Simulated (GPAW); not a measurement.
## How InTe absorbs and reflects light

Aim: the dielectric function of InTe, and the optical constants that follow from it.

Main program and level: GPAW 26.7.0; DFT, PBE, plane-wave PAW (GPAW data sets), scalar-relativistic, RPA, optical limit.

Report form: the programs' logs are mostly left out.

### 1. Set-up

Symmetry: Pm-3m, No. 221, cubic system. Conventional cell: a = 3.610 Å, b = 3.610 Å, c = 3.610 Å, α = 90.00°, β = 90.00°, γ = 90.00°. Nearest to Te lie 8 In at 3.13 Å. Nearest to In lie 8 Te at 3.13 Å. Farther neighbours and most contacts between anions are not listed.

As a file:

```cif
data_structure
_symmetry_space_group_name_H-M 'P 1'
_symmetry_Int_Tables_number 1
_cell_length_a 3.6100
_cell_length_b 3.6100
_cell_length_c 3.6100
_cell_angle_alpha 90.000
_cell_angle_beta 90.000
_cell_angle_gamma 90.000
_cell_volume 47.05
loop_
_atom_site_label
_atom_site_type_symbol
_atom_site_fract_x
_atom_site_fract_y
_atom_site_fract_z
_atom_site_occupancy
Te1 Te 0.50000 0.50000 0.50000 1
In2 In 0.00000 0.00000 0.00000 1
```

### 2. Ground state

The self-consistent density comes first; it also tells whether there is a gap, which decides the occupations and the need for a Drude term.

This step: DFT, PBE, plane-wave PAW (GPAW data sets), scalar-relativistic, ground state (GPAW 26.7.0).

Input file gs.py:

```python
from ase import Atoms
from ase.dft.bandgap import bandgap
from gpaw import GPAW, PW, FermiDirac

atoms = Atoms(['Te', 'In'],
              cell=[[3.61000000, 0.00000000, 0.00000000],
                    [0.00000000, 3.61000000, 0.00000000],
                    [0.00000000, 0.00000000, 3.61000000]],
              scaled_positions=[[0.50000000, 0.50000000, 0.50000000],
                                [0.00000000, 0.00000000, 0.00000000]],
              pbc=[True, True, True])
atoms.calc = GPAW(mode=PW(450), xc='PBE', kpts={'size': (6, 6, 6), 'gamma': True},
                  occupations=FermiDirac(0.05), maxiter=150, txt='gs.txt')
print('energy (eV)', atoms.get_potential_energy())
print('Fermi level (eV)', atoms.calc.get_fermi_level())
print('valence electrons', atoms.calc.get_number_of_electrons())
print('gap (eV)', bandgap(atoms.calc, output=None)[0])
print('direct gap (eV)', bandgap(atoms.calc, direct=True, output=None)[0])
atoms.calc.write('gs.gpw')
```

On the command line:

```console
OMP_NUM_THREADS=1 python gs.py
```

Elapsed: 4.5 s, on 1 thread of Arm Neoverse V2, shared host; peak memory 0.13 GiB.

Numbers from this step:

* energy: -5.736 eV
* Fermi energy: 9.190 eV
* electrons: 19

There are states at the Fermi level within the smearing, so the occupations stay smeared and the carriers get a Drude term.

### 3. Bands for the response

At the fixed density, many empty bands are solved on the mesh of the response, since the spectrum sums over them.

This step: DFT, PBE, plane-wave PAW (GPAW data sets), scalar-relativistic, bands at fixed density (GPAW 26.7.0).

Input file nscf.py:

```python
from ase.dft.bandgap import bandgap
from gpaw import GPAW, FermiDirac

calc = GPAW('gs.gpw').fixed_density(kpts={'size': (12, 12, 12), 'gamma': True}, nbands=41, convergence={'bands': 35},
                                    occupations=FermiDirac(0.05), txt='nscf.txt')
print('gap (eV)', bandgap(calc, output=None)[0])
print('direct gap (eV)', bandgap(calc, direct=True, output=None)[0])
print('top band over the Fermi level (eV)', min(calc.get_eigenvalues(kpt=k)[34] for k in range(len(calc.get_ibz_k_points()))) - calc.get_fermi_level())
calc.write('full.gpw', mode='all')
```

On the command line:

```console
OMP_NUM_THREADS=1 python nscf.py
```

Wall time 78 s (1 thread); peak memory 0.21 GiB.

### 4. Dielectric function, RPA

Local fields let the induced charge screen the field inside the cell, which as a rule lowers ε, most along directions where the density is uneven.

This step: DFT, PBE, plane-wave PAW (GPAW data sets), scalar-relativistic, RPA, optical limit (GPAW 26.7.0).

Input file df.py:

```python
from gpaw.response.df import DielectricFunction

df = DielectricFunction('full.gpw', frequencies={'type': 'nonlinear', 'domega0': 0.03, 'omega2': 8},
                        ecut=50,
                        eta=0.2,
                        nbands=35,
                        rate=0.03,
                        txt='df.txt')
for direction in ['x']:
    df.get_dielectric_function(xc='RPA', direction=direction, filename=f'df_{direction}.csv')
```

On the command line:

```console
OMP_NUM_THREADS=1 python df.py
```

Wall time 12 s (1 thread); peak memory 0.24 GiB.

Sum at mesh points, not converged in k. Im ε, E ∥ x against photon energy; read off at these points:

photon energy (eV), Im ε, E ∥ x and a bar:
```
     0.50         56 ##############################
     1.00         14 #######
     1.50         18 ##########
     2.00         26 ##############
     2.50         17 #########
     2.86         20 ##########
     3.00         19 ##########
     3.50         14 #######
     4.00         11 ######
     4.50         10 #####
     5.00          7 ###
     5.50          6 ###
     6.00          4 ##
     6.50          4 ##
     7.00          3 #
     7.50          2 #
     8.00          2 #
     8.50          2 #
     9.00          1 
     9.50          1 
    10.00          1 
    10.50          1 
    11.00          1 
    11.50          0 
    12.00          1 
    12.50          1 
    13.00          1 
    13.50          0 
    14.00          1 
    14.50          0
```

Values under 1 per cm are given as 1; sum at mesh points, not converged in k. Absorption coefficient, E ∥ x against photon energy:

photon energy (eV), log10 absorption coefficient, E ∥ x (1/cm) and a bar from the least value:
```
    0.492        6.0 ##########
    1.010        6.0 ######
    1.486        5.9 
    1.985        6.0 #######
    2.508        6.0 ###########
    3.018        6.1 #################
    3.510        6.1 #####################
    3.980        6.2 ########################
    4.516        6.2 ###########################
    4.981        6.2 ##########################
    5.515        6.2 ###########################
    6.021        6.2 #############################
    6.494        6.2 ###########################
    6.985        6.2 ##############################
    7.496        6.2 ############################
    8.026        6.2 ##############################
    8.516        6.2 ###########################
    9.023        6.2 #########################
    9.483        6.2 #########################
   10.026        6.2 ##########################
   10.519        6.2 ##########################
   11.029        6.1 #######################
   11.479        6.1 ###################
   12.023        6.1 ################
   12.504        6.1 ################
   13.000        6.1 ##################
   13.512        6.0 #############
   14.040        6.0 ############
   14.493        6.0 ##########
```

Sum at mesh points, not converged in k. The Im ε, E ∥ x by photon energy; read off at these points:

```tsv
photon energy (eV)	without local fields	with local fields
0.50	56.5	56.4
1.00	14.4	14.3
1.50	18.7	18.5
2.00	26.8	25.7
2.50	18.5	17.2
2.86	21.9	20.0
3.00	20.8	18.9
3.50	16.1	14.1
4.00	12.4	11.5
4.50	10.7	10.3
5.00	7.29	6.78
5.50	6.34	6.00
6.00	4.27	4.20
6.50	4.23	3.83
7.00	3.08	3.15
7.50	2.47	2.41
8.00	1.87	1.95
8.50	1.52	1.51
9.00	1.19	1.14
9.50	1.13	1.11
10.00	1.19	1.17
10.50	0.908	0.903
11.00	0.588	0.569
11.50	0.570	0.493
12.00	0.664	0.581
12.50	0.722	0.699
13.00	0.503	0.549
13.50	0.476	0.484
14.00	0.424	0.513
14.50	0.409	0.476
```

Sum at mesh points, not converged in k. The loss function −Im 1/ε at q → 0, E ∥ x by energy loss; read off at these points:

energy loss (eV), loss function −Im 1/ε at q → 0, E ∥ x and a bar:
```
      0.5       0.00 
      1.0       0.00 
      1.5       0.02 
      2.0       0.03 #
      2.5       0.04 #
      3.0       0.04 #
      3.5       0.04 #
      4.0       0.05 #
      4.5       0.05 #
      5.0       0.06 #
      5.5       0.07 ##
      6.0       0.06 #
      6.5       0.10 ##
      7.0       0.08 ##
      7.5       0.10 ##
      8.0       0.10 ##
      8.5       0.12 ###
      9.0       0.14 ###
      9.5       0.17 ####
     10.0       0.21 #####
     10.5       0.20 ####
     11.0       0.20 ####
     11.5       0.33 #######
     12.0       0.54 ############
     12.5       0.68 ###############
     13.0       0.59 #############
     13.5       0.92 ####################
     14.0       1.13 #########################
     14.5       1.36 ##############################
```

The reflectivity at normal incidence, E ∥ x has structure finer than the step of the table below, so its rows give means over 0.5 eV, whole bins alone (the curve runs from 0.305 to 15.0 eV). Peaks (eV: height): 4.75: 69.9, 6.07: 71.2, 8.15: 73.0, 11.10: 71.6, 13.08: 54.8.

Sum at mesh points, not converged in k. Reflectivity at normal incidence, E ∥ x against photon energy; means over each step:

```tsv
photon energy (eV)	reflectivity at normal incidence, E ∥ x (%)
1.0	95.7
1.5	79.6
2.0	70.2
2.5	67.2
3.0	64.9
3.5	66.6
4.0	65.7
4.5	67.1
5.0	67.8
5.5	66.1
6.0	70.0
6.5	64.7
7.0	68.0
7.5	67.9
8.0	70.4
8.5	70.5
9.0	68.6
9.5	64.6
10.0	62.3
10.5	66.7
11.0	71.1
11.5	66.0
12.0	54.9
12.5	46.8
13.0	52.6
13.5	47.8
14.0	41.9
14.5	39.6
```

From ε follow the optical constants at some laser and lamp lines:

```tsv
wavelength (nm)	n	k	R (%)	1/α
1550	0.82	12.010	97.8	10 nm
1064	1.00	7.414	93.2	11 nm
532	2.20	4.495	71.1	9.4 nm
450	2.53	3.789	62.3	9.5 nm
405	2.33	3.969	65.3	8.1 nm
365	1.93	3.887	67.4	7.5 nm
308	1.61	3.507	66.3	7.0 nm
```

In reflection the computed colour is faintly yellow-green: x = 0.319, y = 0.342, luminous reflectivity 70 %.

### 5. What came out

In words: At this level (PBE, RPA) InTe is a metal. The mesh is too coarse to trust the carriers' weight, the reflectivity or the colour to better than tens of per cent. In reflection the computed colour is faintly yellow-green: x = 0.319, y = 0.342, luminous reflectivity 70 %. The carriers' damping of 0.03 eV is typed, not computed; it shapes the response at the lowest energies. Spin-orbit coupling is left out although heavy atoms are present. GPAW's carrier term has the form −ωp²/(ω + i·rate)², which damps like twice the rate and fails at low energy, so the curves leave the lowest energies out. The sum runs over mesh points 0.15 Å⁻¹ apart with no interpolation, so peaks are partly noise of the mesh, and the Drude plasma energy, a sum over the Fermi surface, isn't converged.

[Machine, clock and banner lines and Python warnings are left out of the logs.]

[Logs are printed without paths, hosts, clocks, repeated set-up lines and the standing remarks that a program may print on its own settings, such as how far it seeks lower states.]

[Hosts, paths, dates, database ids (printed as entryN), source tags and the programs' standing remarks are cut or masked in the printed files.]
